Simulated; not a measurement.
## LaCrGe3: easy axis and its convergence

Spin–orbit coupling ties the moments of LaCrGe3 to the lattice. Along which direction, and how strongly?

Program: an electronic-structure code. Level of theory: PBEsol; plane-wave spin-polarised DFT, collinear, default PAW files, self-consistent single point. Results are calculated unless marked as measured.

In doubt: warnings of the run leave room for a lower electronic state (in some of the runs), so energies may not be the lowest and differences between runs may mislead.

## (1) Starting point

Symmetry: P6_3/mmc, No. 194, hexagonal system. The conventional cell has a = 6.200 Å, b = 6.200 Å, c = 5.766 Å, α = 90.00°, β = 90.00°, γ = 120.00°. La has 12 Ge at 3.11 to 3.25 Å nearest. Nearest to Cr lie 6 Ge at 2.53 Å. Nearest to Ge lie 2 Cr at 2.53 Å and 2 Ge at 2.60 Å and 4 La at 3.11 to 3.25 Å. Farther neighbours are not listed.

Structure file:

```cif
data_structure
_symmetry_space_group_name_H-M 'P6_3/mmc'
_symmetry_Int_Tables_number 194
_cell_length_a 6.2004
_cell_length_b 6.2004
_cell_length_c 5.7660
_cell_angle_alpha 90.000
_cell_angle_beta 90.000
_cell_angle_gamma 120.000
_cell_volume 191.98
loop_
_atom_site_label
_atom_site_type_symbol
_atom_site_symmetry_multiplicity
_atom_site_Wyckoff_symbol
_atom_site_fract_x
_atom_site_fract_y
_atom_site_fract_z
_atom_site_occupancy
La1 La 2 d 0.33333 0.66667 0.75000 1
Cr1 Cr 2 a 0.00000 0.00000 0.00000 1
Ge1 Ge 6 h 0.19335 0.38670 0.25000 1
```

## (2) The magnetic state

The anisotropy is taken about the ferromagnetic state from the start «ferro ++», the lowest with moments of 4 typed orders that finished (1 did not); other orders were not tried. Wavevectors q are in fractions of the reciprocal vectors of the smallest cell of the crystal, not of the conventional one.

File input.yaml:

```yaml
crystal:
  lattice:
    - [6.2004, 0.0, 0.0]
    - [-3.1002, 5.3697039136, 0.0]
    - [0.0, 0.0, 5.766]
  atoms:
    - { symbol: La, position: [0.3333333333, 0.6666666667, 0.75] }
    - { symbol: La, position: [0.6666666667, 0.3333333333, 0.25] }
    - { symbol: Cr, position: [0.0, 0.0, 0.0], spin: 2.5 }
    - { symbol: Cr, position: [0.0, 0.0, 0.5], spin: 2.5 }
    - { symbol: Ge, position: [0.19335, 0.3867, 0.25] }
    - { symbol: Ge, position: [0.80665, 0.19335, 0.75] }
    - { symbol: Ge, position: [0.6133, 0.80665, 0.25] }
    - { symbol: Ge, position: [0.80665, 0.6133, 0.75] }
    - { symbol: Ge, position: [0.19335, 0.80665, 0.25] }
    - { symbol: Ge, position: [0.3867, 0.19335, 0.75] }
magnetization:
  spin_polarized: true
kpoints:
  mp_grid: { grid: [6, 6, 6] }
hamiltonian:
  xc: pbesol
scf:
  occupations: { method: fermi_dirac, width: 0.05 }
checkpoint:
  write: ground.run
  compress: false
  write_wavefunctions: false
  write_every: 100000
```

Command:

```bash
dft run input.yaml --threads 4 --pin off --max-ram 15360MiB --backend cpu --events-out ev --progress --plain --runs-dir out
```

Numbers of over 12 decimals in the logs are rounded to 6 here.

The program printed:

```text
Engine: dft, x86_64-unknown-linux-gnu
Pseudopotentials: kind: paw
Pseudopotential: La, paw, valence charge 11, recommended cutoff 420 eV (normal), La.paw
Pseudopotential: Cr, paw, valence charge 14, recommended cutoff 420 eV (normal), Cr.paw
Pseudopotential: Ge, paw, valence charge 14, recommended cutoff 420 eV (normal), Ge.paw
Functional definition: PBEsol
  exchange = pbesol_x
  correlation = pbesol_c
Crystal: 10 atoms, lattice volume = 191.975 Å³
Basis set: ecut = 420 eV, 3769 PW (Γ)
Bands: 84, of which v1, the nominal top of the filled ones, is band 67 counted from 1 (66 counted from 0)
Symmetry: 24 space group operations
Space group: P63/mmc (ITA 194), of the structure as read, at distance tolerance 5.8e-5 Å
Magnetic group: BNS 194.263 (UNI 1493), of the structure as read, at distance tolerance 5.8e-5 Å
k-points: 28 of 216
Non-local potential: La, projectors of the file, l = 0: 3, l = 1: 2, l = 2: 2, l = 3: 3
Non-local potential: Cr, projectors of the file, l = 0: 3, l = 1: 2, l = 2: 3, l = 3: 1
Non-local potential: Ge, projectors of the file, l = 0: 2, l = 1: 2, l = 2: 3, l = 3: 1
PAW form: soft (Blöchl's): semilocal exchange-correlation on the pseudo side does not see the compensation charge
PAW frozen core: La, regenerated for the run's functional, and the local potential with it (the file was generated under x = pbe(κ = 0.804, μ = 0.219515), c = pbe(β = 0.066725))
PAW frozen core: Cr, regenerated for the run's functional, and the local potential with it (the file was generated under x = pbe(κ = 0.804, μ = 0.219515), c = pbe(β = 0.066725))
PAW frozen core: Ge, regenerated for the run's functional, and the local potential with it (the file was generated under x = pbe(κ = 0.804, μ = 0.219515), c = pbe(β = 0.066725))
PAW one-centre angular grid: La, 590 points (default); XC on 64 Gauss nodes
PAW one-centre angular grid: Cr, 590 points (default); XC on 64 Gauss nodes
PAW one-centre angular grid: Ge, 590 points (default); XC on 64 Gauss nodes
Initial density: superposition of atomic densities (chi_scale 0.1, normalization cell, long waves kept (reshape's long-wave potential 0.00 eV rms))
Starting moments: Σ|m| = 5 μB on 2 of 10 sites
Initial wavefunctions: pseudopotential atomic-orbital guess
Functional: x = pbesol(κ = 0.804, μ = 0.123457), c = pbesol(β = 0.046)
SCF iter   1: F=—  HF=-44536.341316 eV  |F-HF|=—  |Δ(HF+E_count)|=         —  Δρ=1.48e-1 (↑1.48e-1 ↓5.45e-2)  dr2=1.28e2  dr2_m=4.18e0  M=1.604 μB ∫|m|=2.055 μB  β_m=0.30  ethr=3.10e-3  ⟨swp⟩=5.9  Hψ=14894  notcnv=0
Mixer restart at iter 1: flushing history
preconditioner: auto → Kerker (q_TF=auto, 2.570 Å⁻¹)  [metal: Δε(μ)=0.015 eV  Ē_g=16.454 eV  σ=0.050 eV  W_gap=0.07  n_scr=58 (ndim 8)  ℏωp=28.6 eV  f_vac=0.000  D(μ)=4.40/eV (n_scr^D=26)]
spin=Collinear: Kerker preconditioning applied to the charge; magnetization (m = ρ↑ − ρ↓) channel mixes plain (no charge-response kernel on spin).
SCF iter   2: F=—  HF=-44546.337525 eV  |F-HF|=—  |Δ(HF+E_count)|=    1.00e1  Δρ=1.95e-2 (↑1.95e-2 ↓1.64e-2)  dr2=2.69e0  dr2_m=1.08e-1  M=2.674 μB ∫|m|=3.776 μB  β_m=0.30  ethr=3.10e-3  ⟨swp⟩=6.3  Hψ=16714  notcnv=0  defer=1
SCF iter   3: F=—  HF=-44546.080834 eV  |F-HF|=—  |Δ(HF+E_count)|=   2.57e-1  Δρ=1.39e-2 (↑1.39e-2 ↓1.20e-2)  dr2=1.07e0  dr2_m=5.54e-2  M=2.666 μB ∫|m|=3.820 μB  β_m=0.58  ethr=2.01e-3  ⟨swp⟩=3.2  Hψ=6305  notcnv=0  defer=163
SCF iter   4: F=—  HF=-44546.656882 eV  |F-HF|=—  |Δ(HF+E_count)|=   5.76e-1  Δρ=8.12e-3 (↑8.12e-3 ↓6.15e-3)  dr2=5.81e-1  dr2_m=4.91e-3  M=2.653 μB ∫|m|=3.896 μB  β_m=0.65  ethr=7.98e-4  ⟨swp⟩=3.9  Hψ=9758  notcnv=0  defer=189
SCF iter   5: F=—  HF=-44546.874767 eV  |F-HF|=—  |Δ(HF+E_count)|=   2.18e-1  Δρ=6.09e-3 (↑6.09e-3 ↓3.68e-3)  dr2=3.90e-1  dr2_m=3.64e-3  M=2.649 μB ∫|m|=3.900 μB  β_m=0.71  ethr=4.34e-4  ⟨swp⟩=3.7  Hψ=6672  notcnv=0  defer=206
SCF iter   6: F=—  HF=-44546.903350 eV  |F-HF|=—  |Δ(HF+E_count)|=   2.86e-2  Δρ=1.78e-3 (↑1.78e-3 ↓9.84e-4)  dr2=4.23e-2  dr2_m=1.26e-3  M=2.641 μB ∫|m|=3.901 μB  β_m=0.80  ethr=2.91e-4  ⟨swp⟩=3.8  Hψ=7422  notcnv=0  defer=290
SCF iter   7: F=—  HF=-44546.897869 eV  |F-HF|=—  |Δ(HF+E_count)|=   5.48e-3  Δρ=1.10e-3 (↑1.10e-3 ↓4.97e-4)  dr2=4.21e-3  dr2_m=8.50e-4  M=2.655 μB ∫|m|=3.948 μB  β_m=0.82  ethr=3.15e-5  ⟨swp⟩=3.8  Hψ=8038  notcnv=0  defer=291
SCF iter   8: F=—  HF=-44546.896670 eV  |F-HF|=—  |Δ(HF+E_count)|=   1.20e-3  Δρ=7.33e-4 (↑7.33e-4 ↓1.28e-4)  dr2=1.74e-3  dr2_m=2.08e-4  M=2.661 μB ∫|m|=3.971 μB  β_m=0.91  ethr=3.14e-6  ⟨swp⟩=2.0  Hψ=8553  notcnv=0  defer=291
SCF iter   9: F=—  HF=-44546.896728 eV  |F-HF|=—  |Δ(HF+E_count)|=   5.78e-5  Δρ=1.50e-4 (↑1.50e-4 ↓1.00e-4)  dr2=9.18e-5  dr2_m=2.17e-5  M=2.662 μB ∫|m|=3.980 μB  β_m=0.95  ethr=1.30e-6  ⟨swp⟩=2.0  Hψ=5448  notcnv=0  defer=291
SCF iter  10: F=—  HF=-44546.896715 eV  |F-HF|=—  |Δ(HF+E_count)|=   1.29e-5  Δρ=5.97e-5 (↑5.97e-5 ↓2.08e-5)  dr2=2.29e-5  dr2_m=7.98e-7  M=2.664 μB ∫|m|=3.988 μB  β_m=0.98  ethr=6.85e-8  ⟨swp⟩=2.4  Hψ=8359  notcnv=0  defer=291
SCF iter  11: F=—  HF=-44546.896718 eV  |F-HF|=—  |Δ(HF+E_count)|=   3.24e-6  Δρ=5.75e-6 (↑5.75e-6 ↓5.13e-6)  dr2=4.54e-7  dr2_m=1.74e-9  M=2.664 μB ∫|m|=3.989 μB  β_m=0.99  ethr=1.71e-8  ⟨swp⟩=2.0  Hψ=6234  notcnv=0  defer=291
SCF iter  12: F=—  HF=-44546.896718 eV  |F-HF|=—  |Δ(HF+E_count)|=   2.37e-7  Δρ=7.42e-6 (↑7.42e-6 ↓2.17e-6)  dr2=2.37e-7  dr2_m=1.48e-8  M=2.665 μB ∫|m|=3.989 μB  β_m=0.94  ethr=3.39e-10  ⟨swp⟩=2.0  Hψ=8017  notcnv=0  defer=291
SCF iter  13: F=—  HF=-44546.896718 eV  |F-HF|=—  |Δ(HF+E_count)|=   1.31e-8  Δρ=8.35e-7 (↑8.35e-7 ↓4.16e-7)  dr2=4.32e-9  dr2_m=1.14e-10  M=2.665 μB ∫|m|=3.989 μB  β_m=0.97  ethr=1.77e-10  ⟨swp⟩=2.1  Hψ=5827  notcnv=0  defer=291
SCF iter  14: F=-44546.896718 eV  HF=-44546.896718 eV  |F-HF|=1.33e-9  |Δ(HF+E_count)|=   1.41e-9  Δρ=3.02e-7 (↑3.02e-7 ↓2.95e-7)  dr2=1.33e-9  dr2_m=1.49e-12  M=2.665 μB ∫|m|=3.989 μB  ethr=3.23e-12  ⟨swp⟩=9.2  Hψ=20087  notcnv=0
SCF 1 converged in 14 iterations: F = -44546.896718 eV  dr2 = 1.33e-9
[...]
SCF converged after 14 iterations
Magnetization: 2.6645 μB (68.3323 up, 65.6677 down)
Absolute magnetization: 3.9898 μB (∫|ρ↑−ρ↓|, with the PAW one-centre terms)
Spin contamination: 0.2624 ħ² per cell (⟨S²⟩ above its minimum at these occupations)
Per-site moments (μB) at R_I (Å): [(-0.059766, 1.284284), (-0.059766, 1.284284), (1.503946, 1.042706), (1.503946, 1.042706), (-0.035568, 1.042706), (-0.035568, 1.042706), (-0.035568, 1.042706), (-0.035568, 1.042706), (-0.035568, 1.042706), (-0.035568, 1.042706)]
Free energy (F): -44546.896718 eV
Harris-Foulkes:  -44546.896718 eV  (|F-HF|=1.33e-9)
Internal energy: -44546.860610 eV  (E = F + TS)
E sigma→0 (E₀):  -44546.878664 eV
Entropy (-TS):   -0.036108 eV (-3.611 meV/atom)
Fermi energy:    13.275056 eV
--- Per-component energies (eV) ---
  E_band       = -1001.178994
  E_kinetic    = 1744.657837
  E_local      = -17586.718791  (includes V_loc(G=0)·N_el)
  E_nonlocal   = 2879.325807
  E_hartree    = 7747.425753
  E_xc         = -1007.399896
  E_vxc        = -1042.870737  (∫ρ·V_xc dr)
  E_paw        = -24869.603531  (= ΣΔE_a)
  E_vpaw       = -2490.428865  (= ΣTr[D̂ρ^β])
  E_aug_tail   = 0.002590  (compensation charges beyond the density's cutoff)
  E_ewald      = -13460.717014
  E_core_change = 6.166635  (= ΣΔE_core)
  E_smearing   = -0.036108  (= −TS)
  E_closure    = -0.000000  (closes the sum)
  Σ components = -44546.896718   (vs F -44546.896718, Δ=0.00e0)
```

Wall time 14 s (4 threads of Intel Xeon 6975P-C (Granite Rapids), shared host); peak memory 1.2 GiB; 48 s of CPU time.

Site moment by atom:

| atom | site moment (μB) |
| --- | --- |
| La1 | -0.06 |
| La2 | -0.06 |
| Cr3 | 1.50 |
| Cr4 | 1.50 |
| Ge5 | -0.04 |
| Ge6 | -0.04 |
| Ge7 | -0.04 |
| Ge8 | -0.04 |
| Ge9 | -0.04 |
| Ge10 | -0.04 |

## (3) Anisotropy on a 6×6×4 mesh

Without spin–orbit coupling the computed energy does not depend on the moments' direction. This run adds it in second variation and turns the moments along several directions.

Edit input.yaml of step 2 so:

```diff
@@ -8,4 +8,4 @@
     - { symbol: La, position: [0.6666666667, 0.3333333333, 0.25] }
-    - { symbol: Cr, position: [0.0, 0.0, 0.0], spin: 2.5 }
-    - { symbol: Cr, position: [0.0, 0.0, 0.5], spin: 2.5 }
+    - { symbol: Cr, position: [0.0, 0.0, 0.0], spin: 1.5 }
+    - { symbol: Cr, position: [0.0, 0.0, 0.5], spin: 1.5 }
     - { symbol: Ge, position: [0.19335, 0.3867, 0.25] }
@@ -24,6 +24,9 @@
   occupations: { method: fermi_dirac, width: 0.05 }
+  lower_state_search: "off"
+output:
+  eigenstates:
+    nscf_kmesh: { grid: [6, 6, 4] }
+    top_band: c134
+    magnetocrystalline_anisotropy: {}
 checkpoint:
-  write: ground.run
-  compress: false
-  write_wavefunctions: false
-  write_every: 100000
+  read: ground.run
```

The program printed:

```text
Warning: checkpoint.read: spin seed differs: saved …, current …; the loaded state replaces the seed-built initial guess (but the starting_ns of a DFT+U solve that opens without the state's occupation matrices), so the run may converge into the producing seed's basin, or, where the symmetry group that follows from this deck's starting moments and starting_ns does not hold the saved magnetisation, lose that magnetisation at its first build. Where atoms have moved since the state was saved, this difference can also decide whether moments are moved with them. A self-consistent run of this deck without the state starts from its starting moments and, under a DFT+U term, its starting_ns
[...]
Crystal: 10 atoms, lattice volume = 191.975 Å³
Basis set: ecut = 420 eV, 3769 PW (Γ)
Bands: 83, of which v1, the nominal top of the filled ones, is band 67 counted from 1 (66 counted from 0)
Symmetry: 24 space group operations
[...]
k-points: 28 of 216
[...]
Stability of the state it starts from, as read at its close in the collinear treatment: not read negative (Ritz values of 1 − χ₀K, real part plus size of imaginary part, from 0.56 to 0.65, by its mixing steps under the symmetry group of the SCF that read it); its run was given moments
Starting moments: Σ|m| = 3 μB on 2 of 10 sites; this step starts from the density that it was given
[...]
iter 1 solved again at ethr=8.27e-8 eV; its pass at ethr=3.10e-3 eV (dr2=1.11e-4 eV) is discarded
SCF iter   1: F=—  HF=-44546.896690 eV  |F-HF|=—  |Δ(HF+E_count)|=         —  Δρ=3.50e-7 (↑3.50e-7 ↓3.25e-7)  dr2=1.12e-9  dr2_m=6.57e-12  M=2.665 μB ∫|m|=3.989 μB  β_m=0.30  ethr=8.27e-8  ⟨swp⟩=4.0  Hψ=30245  notcnv=0
eigensolver tolerance schedule: the retry pair's looser diagonalisation over-reported the residual by 99237.95 of it (diagonalisation noise at an unbounded share of the residual, at the tolerance the schedule requests for it); recorded, not acted on — ethr = c·dr2/N_el stays at c = 1.0e-1
[...]
SCF iter   2: F=—  HF=-44546.896718 eV  |F-HF|=—  |Δ(HF+E_count)|=   2.85e-5  Δρ=2.23e-7 (↑2.23e-7 ↓1.21e-7)  dr2=2.26e-10  dr2_m=7.20e-12  M=2.665 μB ∫|m|=3.989 μB  β_m=0.26  ethr=1.00e-12  ⟨swp⟩=8.9  Hψ=19219  notcnv=0
SCF iter   3: F=-44546.896718 eV  HF=-44546.896718 eV  |F-HF|=8.73e-11  |Δ(HF+E_count)|=  2.91e-11  Δρ=7.95e-8 (↑7.56e-8 ↓7.95e-8)  dr2=1.03e-10  dr2_m=1.70e-12  M=2.665 μB ∫|m|=3.989 μB  ethr=1.00e-12  ⟨swp⟩=1.0  Hψ=9619  notcnv=0
SCF 1 converged in 3 iterations: F = -44546.896718 eV  dr2 = 1.03e-10
[...]
NSCF: frozen V_eff on 21 k-points
Magnetocrystalline anisotropy: 0 of 21 k-points coupled
Magnetocrystalline anisotropy: 21 of 21 k-points coupled
SCF converged after 3 iterations
Magnetization: 2.6645 μB (68.3323 up, 65.6677 down)
Absolute magnetization: 3.9898 μB (∫|ρ↑−ρ↓|, with the PAW one-centre terms)
[...]
Per-site moments (μB) at R_I (Å): [(-0.059766, 1.284284), (-0.059766, 1.284284), (1.503947, 1.042706), (1.503947, 1.042706), (-0.035568, 1.042706), (-0.035568, 1.042706), (-0.035568, 1.042706), (-0.035568, 1.042706), (-0.035568, 1.042706), (-0.035568, 1.042706)]
Free energy (F): -44546.896718 eV
[...]
Internal energy: -44546.860610 eV  (E = F + TS)
E sigma→0 (E₀):  -44546.878664 eV
Entropy (-TS):   -0.036108 eV (-3.611 meV/atom)
Fermi energy:    13.275053 eV
[...]
--- Band table (eV; the first three rows and the last of 56) ---
  k-point 0 ↑: bands = [... 63 lower, 11.5265, 12.2533, 12.2533, 12.7015, 12.7015, 13.5068, 13.5237, 13.5237, ... 12 higher]
  k-point 1 ↑: bands = [... 63 lower, 11.6614, 12.4076, 12.4076, 12.7505, 12.7505, 12.7807, 13.6377, 13.6377, ... 12 higher]
  k-point 2 ↑: bands = [... 63 lower, 11.7800, 12.3942, 12.6779, 12.6779, 12.8435, 12.8435, 13.2964, 14.1179, ... 12 higher]
  k-point 27 ↓: bands = [... 63 lower, 11.8578, 12.7893, 12.7893, 13.2385, 13.2385, 13.8064, 13.8064, 14.4498, ... 12 higher]
```

The job ended after 68 s (4 threads; peak memory 1.5 GiB).

Numbers from this step:

```
free energy               : -44546.8967 eV
magnetization             : 2.664 μB
symmetry operations       : 24
final state               : ferromagnetic
kernel scale              : 1.040
Goldstone residual        : 0.01315
uniaxial constants K1, K2 : 0.1988, 4.12e-4 meV
K1, K2 by tetrahedra      : 0.2379, 0.1548 meV
```

Force theorem, second variation; meV a cell from the first direction. Anisotropy, by row:

| x | y | z | energy (meV) | energy tetrahedra (meV) | beyond first order (meV) | on atom La1 (meV) | on atom La2 (meV) | on atom Cr3 (meV) | on atom Cr4 (meV) | on atom Ge5 (meV) |
| --- | --- | --- | --- | --- | --- | --- | --- | --- | --- | --- |
| 0 | 0 | 1 | 0 | 0 | 6.09e-5 | 0 | 0 | 0 | 0 | 0 |
| 1 | 0 | 0 | 0.1993 | 0.3943 | 6.26e-5 | 0.05706 | 0.05706 | 0.05335 | 0.05335 | 0.004183 |
| 0.866 | 0.5 | 0 | 0.1993 | 0.3912 | 6.26e-5 | 0.05706 | 0.05706 | 0.05335 | 0.05335 | 2.91e-4 |
| 0.7071 | 0 | 0.7071 | 0.09952 | 0.1579 | 5.32e-5 | 0.0285 | 0.0285 | 0.02666 | 0.02666 | 0.002062 |

Energies count from the first direction. A cell here is the cell of the run, with 10 atoms. «Beyond first order» is the run's estimate of what its approximation leaves out. The last columns give the parts found on single atoms (the first five of 10), which need not add up to the whole.

The directions spread over 0.199 meV a cell, the easiest of those tried, (0.00, 0.00, 1.00), lying 0° from the conventional c axis. The largest of the run's measures of uncertainty (scatter between sub-meshes where computed, gap between the sums, terms beyond first order) is 0.195 meV.

## (4) Anisotropy on a 10×10×10 mesh

Differences of this size are sensitive to the sampling, so the pass is repeated on another mesh.

Edit input.yaml of step 3 so:

```diff
@@ -27,3 +27,3 @@
   eigenstates:
-    nscf_kmesh: { grid: [6, 6, 4] }
+    nscf_kmesh: { grid: [10, 10, 10] }
     top_band: c134
```

The program printed:

```text
[...]
Crystal: 10 atoms, lattice volume = 191.975 Å³
Basis set: ecut = 420 eV, 3769 PW (Γ)
Bands: 83, of which v1, the nominal top of the filled ones, is band 67 counted from 1 (66 counted from 0)
Symmetry: 24 space group operations
[...]
k-points: 28 of 216
[...]
SCF iter   3: F=-44546.896718 eV  HF=-44546.896718 eV  |F-HF|=8.73e-11  |Δ(HF+E_count)|=  2.91e-11  Δρ=7.95e-8 (↑7.56e-8 ↓7.95e-8)  dr2=1.03e-10  dr2_m=1.70e-12  M=2.665 μB ∫|m|=3.989 μB  ethr=1.00e-12  ⟨swp⟩=1.0  Hψ=9619  notcnv=0
SCF 1 converged in 3 iterations: F = -44546.896718 eV  dr2 = 1.03e-10
[...]
Magnetocrystalline anisotropy: 0 of 84 k-points coupled
Magnetocrystalline anisotropy: 20 of 84 k-points coupled
[...]
Magnetocrystalline anisotropy: 84 of 84 k-points coupled
SCF converged after 3 iterations
Magnetization: 2.6645 μB (68.3323 up, 65.6677 down)
Absolute magnetization: 3.9898 μB (∫|ρ↑−ρ↓|, with the PAW one-centre terms)
[...]
Per-site moments (μB) at R_I (Å): [(-0.059766, 1.284284), (-0.059766, 1.284284), (1.503947, 1.042706), (1.503947, 1.042706), (-0.035568, 1.042706), (-0.035568, 1.042706), (-0.035568, 1.042706), (-0.035568, 1.042706), (-0.035568, 1.042706), (-0.035568, 1.042706)]
Free energy (F): -44546.896718 eV
[...]
Internal energy: -44546.860610 eV  (E = F + TS)
E sigma→0 (E₀):  -44546.878664 eV
Entropy (-TS):   -0.036108 eV (-3.611 meV/atom)
Fermi energy:    13.275053 eV
[...]
--- Band table (eV; the first three rows and the last of 56) ---
  k-point 0 ↑: bands = [... 63 lower, 11.5265, 12.2533, 12.2533, 12.7015, 12.7015, 13.5068, 13.5237, 13.5237, ... 12 higher]
  k-point 1 ↑: bands = [... 63 lower, 11.6614, 12.4076, 12.4076, 12.7505, 12.7505, 12.7807, 13.6377, 13.6377, ... 12 higher]
  k-point 2 ↑: bands = [... 63 lower, 11.7800, 12.3942, 12.6779, 12.6779, 12.8435, 12.8435, 13.2964, 14.1179, ... 12 higher]
  k-point 27 ↓: bands = [... 63 lower, 11.8578, 12.7893, 12.7893, 13.2385, 13.2385, 13.8064, 13.8064, 14.4498, ... 12 higher]
```

Elapsed: 2.1 min, on 4 threads; peak memory 3.1 GiB; 8 min of CPU time.

This step gave:

```yaml
free_energy: -44546.8967 eV
magnetization: 2.664 μB
symmetry_operations: 24
final_state: ferromagnetic
kernel_scale: 1.043
goldstone_residual: 0.01358
uniaxial_constants_k1_k2: 0.2367, -1.15e-5 meV
k1_k2_by_tetrahedra: 0.2464, 0.01562 meV
```

Force theorem, second variation; meV a cell from the first direction. Anisotropy, by row:

| x | y | z | energy (meV) | energy tetrahedra (meV) | beyond first order (meV) | spread (meV) | spread tetrahedra (meV) | on atom La1 (meV) | on atom La2 (meV) | on atom Cr3 (meV) | on atom Cr4 (meV) | on atom Ge5 (meV) |
| --- | --- | --- | --- | --- | --- | --- | --- | --- | --- | --- | --- | --- |
| 0 | 0 | 1 | 0 | 0 | 5.65e-5 | 0 | 0 | 0 | 0 | 0 | 0 | 0 |
| 1 | 0 | 0 | 0.2367 | 0.2623 | 5.11e-5 | 0.08966 | 0.2898 | 0.06172 | 0.06172 | 0.0528 | 0.0528 | 0.00661 |
| 0.866 | 0.5 | 0 | 0.2367 | 0.2616 | 5.11e-5 | 0.09423 | 0.3021 | 0.06172 | 0.06172 | 0.0528 | 0.0528 | 0.0038 |
| 0.7071 | 0 | 0.7071 | 0.1184 | 0.1271 | 4.97e-5 | 0.04477 | 0.1838 | 0.03084 | 0.03084 | 0.02643 | 0.02643 | 0.003306 |

The directions spread over 0.237 meV a cell, the easiest of those tried, (0.00, 0.00, 1.00), lying 0° from the conventional c axis. The largest of the run's measures of uncertainty (scatter between sub-meshes where computed, gap between the sums, terms beyond first order) is 0.302 meV.

## (5) The meshes together

| mesh | range of energies (meV a cell) | easiest, from c (°) | time |
| --- | --- | --- | --- |
| 6×6×4 | 0.199 | 0 | 68 s |
| 10×10×10 | 0.237 | 0 | 2.1 min |

## (6) Summary of results

```
easiest direction tried            : (0.00, 0.00, 1.00)
angle of the lowest from c         : 0°
spread of the directions' energies : 0.237 meV a cell
```

In words: On the finest mesh the easiest of the directions tried lies 0° from the c axis, and turning to the hardest one tried costs 0.237 meV a cell of 10 atoms; the run's largest measure of uncertainty is 0.302 meV. Between the last two meshes the direction of the smeared sum stays and the size goes from 0.199 to 0.237 meV, so the size is not converged.

To bear in mind: The anisotropy comes from the force theorem. The anisotropy from dipole–dipole forces, which matters for large moments, is not included. The cell is a database entry; whether it is the phase that this substance takes at low temperature was not checked, so the results belong to this structure alone.

[Logs and program files are shortened in this print: banners, set-up blocks, solver, clock and traceback lines can be left out without a mark of their own.]

[Logs are printed without paths, hosts, clocks, repeated set-up lines and the standing remarks that a program may print on its own settings, such as how far it seeks lower states.]

[Hosts, paths, dates, database ids (printed as entryN), source tags and the programs' standing remarks are cut or masked in the printed files.]

[Where a cell is said to come from a database of computed structures, the database is the Materials Project.]
